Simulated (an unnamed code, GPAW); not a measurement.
# Cost against accuracy in the optics of Te2Rh (model structure), part 2 of 2

Settings are changed, step by step, from a base run on Te2Rh (model structure). The structure is a model built here, which may or may not match a known phase. The cell is first relaxed with the unnamed code.

GPAW 26.7.0; DFT, RPBE, plane-wave PAW (GPAW data sets), scalar-relativistic, RPA, optical limit.

So far. Step 3 (Ground state): There are states at the Fermi level within the smearing, so the occupations stay smeared and the carriers get a Drude term. Step 6 (Fewer bands): The strongest peak hardly moves (1.874 to 1.876 eV).

## (8) Local-field cutoff, 130 eV

Local fields come from the short-wavelength part of the response; the cutoff sets how many plane waves describe it.

Input file df.py:

```python
from gpaw.response.df import DielectricFunction

df = DielectricFunction('full.gpw', frequencies={'type': 'nonlinear', 'domega0': 0.03, 'omega2': 8},
                        ecut=130,
                        eta=0.1,
                        nbands=53,
                        truncation='2D',
                        rate=0.03,
                        txt='df.txt')
for direction in ['z']:
    df.get_polarizability(xc='RPA', direction=direction, filename=f'df_{direction}.csv')
```

On the command line:

```console
$ OMP_NUM_THREADS=1 python df.py
```

What it wrote:

```text
Using integrator: PointIntegrator
NonLinearFrequencyDescriptor(from 0.000 to 65.973 eV, 499 points)
Nonperiodic BCs:  [False False  True]
Using integrator: PointIntegrator
NonLinearFrequencyDescriptor(from 0.000 to 65.973 eV, 499 points)
Nonperiodic BCs:  [False False  True]
Using integrator: PointIntegrator

Calculating chi0 body with:
    Ground state adapter containing:
    Number of spins: 1
    Number of kpoints: 529
    Number of irreducible kpoints: 56
    Number of completely occupied states: 11
    Number of partially occupied states: 14

[...]
Integral kind: spectral function wings

Calculating drude chi0 with:
    Number of frequency points:499
    Plasma frequency decay rate: 0.03 eV

    Ground state adapter containing:
    Number of spins: 1
    Number of kpoints: 529
    Number of irreducible kpoints: 56
    Number of completely occupied states: 11
    Number of partially occupied states: 14

Symmetries of q_c:
    Direct symmetries (Uq -> q): 6
    Indirect symmetries (TUq -> q): 6
In total 12 allowed symmetries.

56 groups of equivalent kpoints. 89.413988657845% reduction.

Integral kind: intraband
Plasma frequency:
[[1.89-0.j 0.  +0.j 0.  -0.j]
 [0.  +0.j 1.89-0.j 0.  +0.j]
 [0.  -0.j 0.  +0.j 0.08-0.j]]
```

The runs together. The Im polarisability per area by photon energy; read off at these points:

| photon energy (eV) | base run (Å) | local-field cutoff, 130 eV (Å) |
| --- | --- | --- |
| 0.50 | 0.0320 | 0.0320 |
| 1.00 | 0.00611 | 0.00611 |
| 1.50 | 0.0264 | 0.0265 |
| 2.00 | 0.0389 | 0.0389 |
| 2.50 | 0.0332 | 0.0331 |
| 3.00 | 0.0454 | 0.0451 |
| 3.50 | 0.0359 | 0.0358 |
| 4.00 | 0.0232 | 0.0232 |
| 4.50 | 0.0207 | 0.0207 |
| 5.00 | 0.158 | 0.158 |
| 5.50 | 0.109 | 0.109 |
| 6.00 | 0.0871 | 0.0871 |
| 6.50 | 0.102 | 0.101 |
| 7.00 | 0.165 | 0.164 |
| 7.50 | 0.118 | 0.118 |
| 8.00 | 0.123 | 0.123 |
| 8.50 | 0.133 | 0.133 |
| 9.00 | 0.143 | 0.143 |
| 9.50 | 0.161 | 0.161 |
| 10.00 | 0.170 | 0.170 |
| 10.50 | 0.214 | 0.214 |
| 11.00 | 0.227 | 0.227 |
| 11.50 | 0.259 | 0.259 |
| 12.00 | 0.263 | 0.263 |
| 12.50 | 0.248 | 0.248 |
| 12.92 | 0.299 | 0.299 |
| 13.00 | 0.298 | 0.298 |
| 13.50 | 0.241 | 0.240 |
| 14.00 | 0.266 | 0.266 |
| 14.50 | 0.311 | 0.311 |
| 15.00 | 0.402 | 0.402 |
| 15.50 | 0.513 | 0.512 |
| 16.00 | 0.550 | 0.551 |
| 16.34 | 0.598 | 0.598 |
| 16.50 | 0.565 | 0.565 |
| 17.00 | 0.508 | 0.508 |
| 17.50 | 0.464 | 0.464 |

The most distinct maxima of the Im polarisability per area (base run) lie at 4.98 and 16.34 eV, the highest at 16.3 eV.

## (9) Broadening, 0.5 eV

Only the lines' width or shape changes, not the transitions.

Input file df.py:

```python
from gpaw.response.df import DielectricFunction

df = DielectricFunction('full.gpw', frequencies={'type': 'nonlinear', 'domega0': 0.03, 'omega2': 8},
                        ecut=80,
                        eta=0.5,
                        nbands=53,
                        truncation='2D',
                        rate=0.03,
                        txt='df.txt')
for direction in ['x']:
    df.get_polarizability(xc='RPA', direction=direction, filename=f'df_{direction}.csv')
```

On the command line:

```console
$ OMP_NUM_THREADS=1 python df.py
```

What it wrote:

```text
Using integrator: PointIntegrator
NonLinearFrequencyDescriptor(from 0.000 to 65.973 eV, 499 points)
Nonperiodic BCs:  [False False  True]
Using integrator: PointIntegrator
NonLinearFrequencyDescriptor(from 0.000 to 65.973 eV, 499 points)
Nonperiodic BCs:  [False False  True]
Using integrator: PointIntegrator

Calculating chi0 body with:
    Ground state adapter containing:
    Number of spins: 1
    Number of kpoints: 529
    Number of irreducible kpoints: 56
    Number of completely occupied states: 11
    Number of partially occupied states: 14

[...]
Integral kind: spectral function wings

Calculating drude chi0 with:
    Number of frequency points:499
    Plasma frequency decay rate: 0.03 eV

    Ground state adapter containing:
    Number of spins: 1
    Number of kpoints: 529
    Number of irreducible kpoints: 56
    Number of completely occupied states: 11
    Number of partially occupied states: 14

Symmetries of q_c:
    Direct symmetries (Uq -> q): 6
    Indirect symmetries (TUq -> q): 6
In total 12 allowed symmetries.

56 groups of equivalent kpoints. 89.413988657845% reduction.

Integral kind: intraband
Plasma frequency:
[[1.89-0.j 0.  +0.j 0.  -0.j]
 [0.  +0.j 1.89-0.j 0.  +0.j]
 [0.  -0.j 0.  +0.j 0.08-0.j]]
```

This step gave:

| Property | Result |
| --- | --- |
| strongest absorbance peak | 2.564 eV |
| peak absorbance | 9.749 % |

The absorbance of the free sheet has structure finer than the step of the table below, so its rows give means over 0.5 eV, whole bins alone (the curve runs from 0.305 to 17.6 eV). Peaks (eV: height): base run 0.37: 5.16, 1.88: 14.4, 2.51: 12.2, 4.02: 9.16, 5.37: 11.3, 6.23: 10.5, 9.22: 9.67; broadening, 0.5 eV 2.55: 9.75, 5.61: 8.98, 9.48: 8.43.

The runs together. Absorbance of the free sheet against photon energy; means over each step:

| photon energy (eV) | base run (%) | broadening, 0.5 eV (%) |
| --- | --- | --- |
| 1.0 | 2.99 | 3.47 |
| 1.5 | 7.42 | 6.08 |
| 2.0 | 12.4 | 8.88 |
| 2.5 | 11.6 | 9.69 |
| 3.0 | 9.88 | 9.36 |
| 3.5 | 8.99 | 8.67 |
| 4.0 | 7.99 | 7.80 |
| 4.5 | 4.57 | 6.92 |
| 5.0 | 7.40 | 7.69 |
| 5.5 | 10.7 | 8.87 |
| 6.0 | 9.64 | 8.83 |
| 6.5 | 8.27 | 8.05 |
| 7.0 | 5.77 | 6.98 |
| 7.5 | 5.87 | 6.76 |
| 8.0 | 7.34 | 7.23 |
| 8.5 | 7.57 | 7.62 |
| 9.0 | 8.49 | 8.08 |
| 9.5 | 9.21 | 8.40 |
| 10.0 | 8.43 | 8.18 |
| 10.5 | 8.16 | 7.81 |
| 11.0 | 7.52 | 7.32 |
| 11.5 | 6.48 | 6.70 |
| 12.0 | 5.98 | 6.15 |
| 12.5 | 5.21 | 5.69 |
| 13.0 | 4.99 | 5.47 |
| 13.5 | 5.39 | 5.53 |
| 14.0 | 5.88 | 5.62 |
| 14.5 | 5.76 | 5.46 |
| 15.0 | 4.95 | 5.03 |
| 15.5 | 4.39 | 4.58 |
| 16.0 | 4.04 | 4.19 |
| 16.5 | 3.53 | 3.83 |
| 17.0 | 3.23 | 3.53 |

The strongest peak, at 1.87 eV before, now lies at 2.56 eV (another peak of like height takes the lead).

## (10) The ladder

Missteps, static runs and runs along another axis are left out of this table.

Results by setting:

| no. | run | strongest absorbance peak (eV) |
| --- | --- | --- |
| 1 | dielectric function, RPA | 1.874 |
| 2 | fewer bands | 1.876 |
| 3 | broadening, 0.5 eV | 2.564 |

## (11) What came out

```json
{"strongest absorbance peak": "1.87 eV", "peak absorbance": "14.4 %"}
```

In words: In the base run the highest peak of the absorbance, the carriers’ rise at the lowest energies apart, is 14.4 % of normally incident light, at 1.87 eV (E ∥ x, up to 18 eV). The carriers' damping of 0.03 eV is typed, not computed; it shapes the response at the lowest energies. Spin-orbit coupling is left out although heavy atoms are present. The sum runs over mesh points, so small or evenly spaced maxima can still be ripples of the mesh. The curves end at 18 eV, about where the summed bands run out. GPAW gives the polarisability directly, with the Coulomb interaction cut off across the sheet. In this version of GPAW the matrix elements of the optical limit are incomplete, which can lower ε − 1 by up to a tenth where first-row anions or d states rule, and shift it by more in d metals. GPAW's carrier term has the form −ωp²/(ω + i·rate)², which damps like twice the rate and fails at low energy, so the curves leave the lowest energies out.

[Machine, clock and banner lines and Python warnings are left out of the logs.]

[Logs are printed without paths, hosts, clocks, repeated set-up lines and the standing remarks that a program may print on its own settings, such as how far it seeks lower states.]

[Hosts, paths, dates, database ids (printed as entryN), source tags and the programs' standing remarks are cut or masked in the printed files.]
